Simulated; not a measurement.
# Magnetic starts on YbP

Several magnetic starts are tried on YbP.

Program: an electronic-structure code. Level of theory: PBEsol with U = 6.6 eV on Yb f; plane waves, collinear spin, no spin–orbit coupling. Results are calculated unless marked as measured.

### 1. Set-up

The structure is cubic, space group Fm-3m (No. 225). Conventional cell: a = 5.551 Å, b = 5.551 Å, c = 5.551 Å, α = 90.00°, β = 90.00°, γ = 90.00°. Yb has 6 P at 2.78 Å nearest. Nearest to P lie 6 Yb at 2.78 Å. Farther neighbours are not listed.

Open 4f shells have many stationary orbital fillings and no spin–orbit coupling acts here, so energy differences of a few meV can stem from the filling and not from the order.

### 2. Probe run

One run in the crystal's own cell, under PBEsol with U = 6.6 eV on Yb f, shows which elements keep a moment. Transition or f elements with 0.3 μB or more enter the spin model; moments induced on other atoms do not.

input.yaml

```yaml
crystal:
  lattice:
    - [0.0, 2.77575, 2.77575]
    - [2.77575, 0.0, 2.77575]
    - [2.77575, 2.77575, 0.0]
  atoms:
    - { symbol: Yb, position: [0.5, 0.5, 0.5], spin: 1.0 }
    - { symbol: P, position: [0.0, 0.0, 0.0] }
magnetization:
  spin_polarized: true
kpoints:
  mp_grid: { grid: [12, 12, 12] }
hamiltonian:
  xc: pbesol
  hubbard: { sites: [{ species: Yb, l: f, u_eff: 6.6 }] }
scf:
  occupations: { method: fermi_dirac, width: 0.1 }
output:
  eigenvalues: true
```

Command:

```
dft run input.yaml --threads 4 --pin off --max-ram 9216MiB --backend cpu --events-out ev --progress --plain --runs-dir out
```

Numbers of over 12 decimals in the logs are rounded to 6 here.

The program printed:

```text
Yb: projections on atomic orbitals take those of the free atom [Kr 4d10] 4f14 5s2 5p6 5d0 6s2, of charge +0.00 (hamiltonian.pseudopotentials.projection_atoms); the dataset's partial waves leave at most 1.5e-4 of an orbital's norm unspanned inside its sphere
P: projections on atomic orbitals take those of the free atom [Ne] 3s2 3p3, of charge +0.00 (hamiltonian.pseudopotentials.projection_atoms); the dataset's partial waves leave at most 1.0e-7 of an orbital's norm unspanned inside its sphere
Engine: dft, aarch64-unknown-linux-gnu
Pseudopotentials: kind: paw
Pseudopotential: Yb, paw, valence charge 24, recommended cutoff 420 eV (normal), Yb.paw
Pseudopotential: P, paw, valence charge 5, recommended cutoff 420 eV (normal), P.paw
Functional definition: PBEsol
  exchange = pbesol_x
  correlation = pbesol_c
Crystal: 2 atoms, lattice volume = 42.773 Å³
Basis set: ecut = 420 eV, 869 PW (Γ)
Bands: 21, of which v1, the nominal top of the filled ones, is band 15 counted from 1 (14 counted from 0)
Symmetry: 48 space group operations
Space group: Fm-3m (ITA 225), of the structure as read, at distance tolerance 3.5e-5 Å
Magnetic group: BNS 225.116 (UNI 1618), of the structure as read, at distance tolerance 3.5e-5 Å
k-points: 72 of 1728
Non-local potential: Yb, projectors of the file, l = 0: 3, l = 1: 2, l = 2: 2, l = 3: 3
Non-local potential: P, projectors of the file, l = 0: 2, l = 1: 2, l = 2: 2
PAW form: soft (Blöchl's): semilocal exchange-correlation on the pseudo side does not see the compensation charge
PAW frozen core: Yb, regenerated for the run's functional, and the local potential with it (the file was generated under x = pbe(κ = 0.804, μ = 0.219515), c = pbe(β = 0.066725))
PAW frozen core: P, regenerated for the run's functional, and the local potential with it (the file was generated under x = pbe(κ = 0.804, μ = 0.219515), c = pbe(β = 0.066725))
PAW one-centre angular grid: Yb, 590 points (default); XC on 64 Gauss nodes
PAW one-centre angular grid: P, 110 points (default); XC on 64 Gauss nodes
Initial density: superposition of atomic densities (chi_scale 0.1, normalization cell)
Initial wavefunctions: pseudopotential atomic-orbital guess
Functional: x = pbesol(κ = 0.804, μ = 0.123457), c = pbesol(β = 0.046)
iter 1 solved again at ethr=1.22e-3 eV; its pass at ethr=3.10e-3 eV (dr2=3.55e-1 eV) is discarded
SCF iter   1: F=—  HF=-14417.881249 eV  |F-HF|=—  |Δ(HF+E_count)|=         —  Δρ=5.30e-2 (↑5.30e-2 ↓4.86e-2)  dr2=5.04e0  dr2_m=2.27e-3  M=0.958 μB ∫|m|=0.958 μB  β_m=0.30  ethr=1.22e-3  ⟨swp⟩=1.3  Hψ=19454  notcnv=0
[...]
SCF iter   8: F=-14417.975647 eV  HF=-14417.975647 eV  |F-HF|=4.85e-8  |Δ(HF+E_count)|=   1.63e-7  Δρ=5.85e-6 (↑5.85e-6 ↓5.04e-6)  dr2=7.18e-8  dr2_m=5.85e-10  M=-0.000 μB ∫|m|=0.000 μB  β_m=0.94  ethr=3.45e-10  ⟨swp⟩=7.6  Hψ=15506  notcnv=0
iter 9 did not close the SCF: its close was put off for a magnetic moment that had not settled (scf_convergence_deferred on its scf_iter line)
SCF iter   9: F=-14417.975647 eV  HF=-14417.975647 eV  |F-HF|=2.66e-10  |Δ(HF+E_count)|=   1.45e-8  Δρ=7.71e-7 (↑7.71e-7 ↓6.56e-7)  dr2=9.06e-10  dr2_m=5.92e-11  M=-0.000 μB ∫|m|=0.000 μB  β_m=0.97  ethr=2.47e-10  ⟨swp⟩=1.2  Hψ=7895  notcnv=0
SCF iter  10: F=-14417.975647 eV  HF=-14417.975647 eV  |F-HF|=1.27e-11  |Δ(HF+E_count)|=  1.78e-10  Δρ=1.96e-7 (↑1.96e-7 ↓1.20e-7)  dr2=3.87e-11  dr2_m=1.69e-12  M=-0.000 μB ∫|m|=0.000 μB  ethr=3.12e-12  ⟨swp⟩=2.0  Hψ=9446  notcnv=0
SCF 1 converged in 10 iterations: F = -14417.975647 eV  dr2 = 3.87e-11
[...]
SCF converged after 31 iterations (21 of them in the search for the orbital order of the open f shells)
Stability not told: one more pass did not bear out a value that the check read (along that value's direction the trial steps together read 9.3e-1, that pass 1.3e0); the value that it reports is 5.5e-1: no lower mode is shown, and none is ruled out
Magnetization: -0.0000 μB (14.5000 up, 14.5000 down)
Absolute magnetization: 0.0000 μB (∫|ρ↑−ρ↓|, with the PAW one-centre terms)
Spin contamination: 0.0000 ħ² per cell (⟨S²⟩ above its minimum at these occupations)
Per-site moments (μB) at R_I (Å): [(-5.484516225850463e-7, 1.144997), (-1.1882120652944601e-6, 1.144997)]
Free energy (F): -14417.975647 eV
Harris-Foulkes:  -14417.975647 eV  (|F-HF|=1.27e-11)
Internal energy: -14417.914918 eV  (E = F + TS)
E sigma→0 (E₀):  -14417.945282 eV
Entropy (-TS):   -0.060729 eV (-30.365 meV/atom)
Fermi energy:    10.851644 eV
--- Per-component energies (eV) ---
  E_band       = 44.497648
  E_kinetic    = 431.555606
  E_local      = -6248.235750  (includes V_loc(G=0)·N_el)
  E_nonlocal   = 586.740850
  E_hartree    = 2739.304827
  E_xc         = -225.719678
  E_vxc        = -266.979578  (∫ρ·V_xc dr)
  E_hubbard    = 0.673892  (on-site DFT+U / exact-exchange correction)
  E_vhub       = -44.164209  (the Hubbard potential's part of the band-sum identity)
  E_paw        = -7790.568604  (= ΣΔE_a)
  E_vpaw       = 106.971559  (= ΣTr[D̂ρ^β])
  E_aug_tail   = 0.000005  (compensation charges beyond the density's cutoff)
  E_ewald      = -3912.841356
  E_core_change = 1.175290  (= ΣΔE_core)
  E_smearing   = -0.060729  (= −TS)
  E_closure    = 0.000000  (closes the sum)
  Σ components = -14417.975647   (vs F -14417.975647, Δ=0.00e0)
--- Band table (eV; the first three rows and the last of 144) ---
  k-point 0 ↑: bands = [... 11 lower, 9.6562, 12.5229, 12.5229, 12.5229, 14.2426, 14.2426, 14.2426, 15.2743, ... 2 higher]
  k-point 1 ↑: bands = [... 11 lower, 9.6564, 11.9233, 12.1829, 12.1829, 14.4328, 14.4328, 14.4451, 15.7000, ... 2 higher]
  k-point 2 ↑: bands = [... 11 lower, 9.6572, 10.9120, 11.5491, 11.5491, 14.6436, 14.8702, 14.8702, 16.7084, ... 2 higher]
  k-point 71 ↓: bands = [... 11 lower, 9.7175, 9.7308, 9.7308, 10.0640, 15.7193, 15.7193, 16.3901, 18.9153, ... 2 higher]
Occupation matrices written to <dir>
```

The job ended after 31 s (4 threads of Arm Neoverse V2, shared host; peak memory 0.5 GiB).

No atom keeps a moment above 0.05 μB.

The run ends non-magnetic; no element reaches 0.3 μB.

### 3. Parallel start

The parallel start is run again with a narrower occupation width, which is kinder to small moments.

Changes to input.yaml since step 2:

```diff
@@ -16,3 +16,3 @@
 scf:
-  occupations: { method: fermi_dirac, width: 0.1 }
+  occupations: { method: fermi_dirac, width: 0.08 }
 output:
```

The program printed:

```text
[...]
Crystal: 2 atoms, lattice volume = 42.773 Å³
Basis set: ecut = 420 eV, 869 PW (Γ)
Bands: 21, of which v1, the nominal top of the filled ones, is band 15 counted from 1 (14 counted from 0)
Symmetry: 48 space group operations
[...]
k-points: 72 of 1728
[...]
SCF iter  10: F=-14417.964685 eV  HF=-14417.964685 eV  |F-HF|=1.24e-10  |Δ(HF+E_count)|=   2.58e-9  Δρ=5.79e-7 (↑5.79e-7 ↓5.15e-7)  dr2=3.59e-10  dr2_m=2.30e-12  M=0.000 μB ∫|m|=0.000 μB  ethr=3.84e-11  ⟨swp⟩=2.1  Hψ=8789  notcnv=0
SCF 1 converged in 10 iterations: F = -14417.964685 eV  dr2 = 3.59e-10
[...]
SCF converged after 31 iterations (21 of them in the search for the orbital order of the open f shells)
[...]
an eigenvalue changed by more than its tolerance at an iteration that met the thresholds in force, so the SCF went on 1 time: the last check found none over its tolerance
Magnetization: 0.0000 μB (14.5000 up, 14.5000 down)
Absolute magnetization: 0.0000 μB (∫|ρ↑−ρ↓|, with the PAW one-centre terms)
[...]
Per-site moments (μB) at R_I (Å): [(6.50040181230302e-7, 1.144997), (1.4910253481402662e-6, 1.144997)]
Free energy (F): -14417.964685 eV
[...]
Internal energy: -14417.925577 eV  (E = F + TS)
E sigma→0 (E₀):  -14417.945131 eV
Entropy (-TS):   -0.039109 eV (-19.554 meV/atom)
Fermi energy:    10.846172 eV
[...]
--- Band table (eV; the first three rows and the last of 144) ---
  k-point 0 ↑: bands = [... 11 lower, 9.6582, 12.5226, 12.5226, 12.5226, 14.2430, 14.2430, 14.2430, 15.2748, ... 2 higher]
  k-point 1 ↑: bands = [... 11 lower, 9.6585, 11.9233, 12.1827, 12.1827, 14.4333, 14.4333, 14.4455, 15.7004, ... 2 higher]
  k-point 2 ↑: bands = [... 11 lower, 9.6592, 10.9127, 11.5491, 11.5491, 14.6439, 14.8707, 14.8707, 16.7086, ... 2 higher]
  k-point 71 ↓: bands = [... 11 lower, 9.7208, 9.7330, 9.7330, 10.0652, 15.7196, 15.7196, 16.3905, 18.9160, ... 2 higher]
Occupation matrices written to <dir>
```

Elapsed: 31 s, on 4 threads; peak memory 0.5 GiB; 1.8 min of CPU time.

No atom keeps a moment above 0.05 μB.

The run ends non-magnetic.

### 4. Compensated q=(0,0,1/2) +− start

Some crystals lose a parallel moment but keep an opposed one, so this pattern is tried.

input.yaml, the sections that differ from step 3:

```yaml
crystal:
  lattice:
    - [0.0, 2.77575, 2.77575]
    - [2.77575, 0.0, 2.77575]
    - [5.5515, 5.5515, 0.0]
  atoms:
    - { symbol: Yb, position: [0.5, 0.5, 0.25], spin: 1.0 }
    - { symbol: Yb, position: [0.5, 0.5, 0.75], spin: -1.0 }
    - { symbol: P, position: [0.0, 0.0, 0.0] }
    - { symbol: P, position: [0.0, 0.0, 0.5] }
kpoints:
  mp_grid: { grid: [12, 12, 6] }
output:
  eigenvalues: true
  write_density: true
  write_potential: true
  elf: true
  volumetric_format: npy
# magnetization, hamiltonian, scf: as in step 3
```

The program printed:

```text
[...]
Crystal: 4 atoms, lattice volume = 85.546 Å³
Basis set: ecut = 420 eV, 1701 PW (Γ)
Bands: 38, of which v1, the nominal top of the filled ones, is band 29 counted from 1 (28 counted from 0)
Symmetry: 12 space group operations
[...]
k-points: 98 of 864
[...]
k-point 1 ↑: bands = [... 25 lower, 10.0685, 10.0685, 11.9233, 12.1828, 12.1828, 14.4333, 14.4333, 14.4455, ... 5 higher]
  k-point 2 ↑: bands = [... 25 lower, 10.4398, 10.4398, 10.9127, 11.5491, 11.5491, 14.6439, 14.8708, 14.8708, ... 5 higher]
  k-point 97 ↓: bands = [... 25 lower, 9.7082, 9.7435, 9.7436, 10.3445, 10.3445, 15.0937, 15.0937, 16.6153, ... 5 higher]
Occupation matrices written to <dir>
[key lines of the parts left out:]
SCF converged after 40 iterations (24 of them in the search for the orbital order of the open f shells)
Magnetization: 0.0000 μB (29.0000 up, 29.0000 down)
Free energy (F): -28835.929371 eV
Fermi energy:    10.846189 eV
```

It took 2.7 min on 4 threads; peak memory 1 GiB.

No atom keeps a moment above 0.05 μB.

The run ends non-magnetic.

### 5. Compensated q=(0,1/2,1/2) +− start

Some crystals lose a parallel moment but keep an opposed one, so this pattern is tried.

This run holds the same structure in another cell (b 3.926 → 7.851 Å, c 7.851 → 6.799 Å, α 60.0 → 30.0°, β 60.0 → 54.7°).

input.yaml, the sections that differ from step 4:

```yaml
crystal:
  lattice:
    - [0.0, 2.77575, 2.77575]
    - [5.5515, 0.0, 5.5515]
    - [5.5515, 2.77575, 2.77575]
  atoms:
    - { symbol: Yb, position: [0.5, 0.0, 0.5], spin: 1.0 }
    - { symbol: Yb, position: [0.5, 0.5, 0.5], spin: -1.0 }
    - { symbol: P, position: [0.0, 0.0, 0.0] }
    - { symbol: P, position: [0.0, 0.5, 0.0] }
kpoints:
  mp_grid: { grid: [12, 12, 12] }
output:
  eigenvalues: true
# magnetization, hamiltonian, scf: as in step 4
```

The program printed:

```text
[...]
Crystal: 4 atoms, lattice volume = 85.546 Å³
Basis set: ecut = 420 eV, 1715 PW (Γ)
Bands: 38, of which v1, the nominal top of the filled ones, is band 29 counted from 1 (28 counted from 0)
Symmetry: 16 space group operations
[...]
k-points: 196 of 1728
[...]
k-point 1 ↑: bands = [... 25 lower, 10.8364, 11.2756, 11.9231, 12.1825, 12.1825, 12.3929, 14.4333, 14.4333, ... 5 higher]
  k-point 2 ↑: bands = [... 25 lower, 10.2500, 10.9128, 10.9985, 11.5490, 11.5490, 13.1792, 14.6439, 14.8708, ... 5 higher]
  k-point 195 ↓: bands = [... 25 lower, 9.7338, 9.7339, 9.7339, 10.0660, 10.0660, 15.7195, 15.7195, 15.7195, ... 5 higher]
Occupation matrices written to <dir>
[key lines of the parts left out:]
SCF converged after 37 iterations (25 of them in the search for the orbital order of the open f shells)
Magnetization: 0.0000 μB (29.0000 up, 29.0000 down)
Free energy (F): -28835.931565 eV
Fermi energy:    10.843559 eV
```

Wall time 4.7 min (4 threads); peak memory 1.6 GiB.

No atom keeps a moment above 0.05 μB.

The run ends non-magnetic.

### 6. Results

```
start “parallel +”                   : non-magnetic
start “compensated q=(0,0,1/2) +−”   : non-magnetic
start “compensated q=(0,1/2,1/2) +−” : non-magnetic
```

In words: YbP keeps no moment at this level from any start that finished. Open 4f shells have many stationary orbital fillings and no spin–orbit coupling acts here, so energy differences of a few meV can stem from the filling and not from the order.

[Logs and program files are shortened in this print: banners, set-up blocks, solver, clock and traceback lines can be left out without a mark of their own.]

[Logs are printed without paths, hosts, clocks, repeated set-up lines and the standing remarks that a program may print on its own settings, such as how far it seeks lower states.]

[Hosts, paths, dates, database ids (printed as entryN), source tags and the programs' standing remarks are cut or masked in the printed files.]

[Where a cell is said to come from a database of computed structures, the database is the Materials Project.]
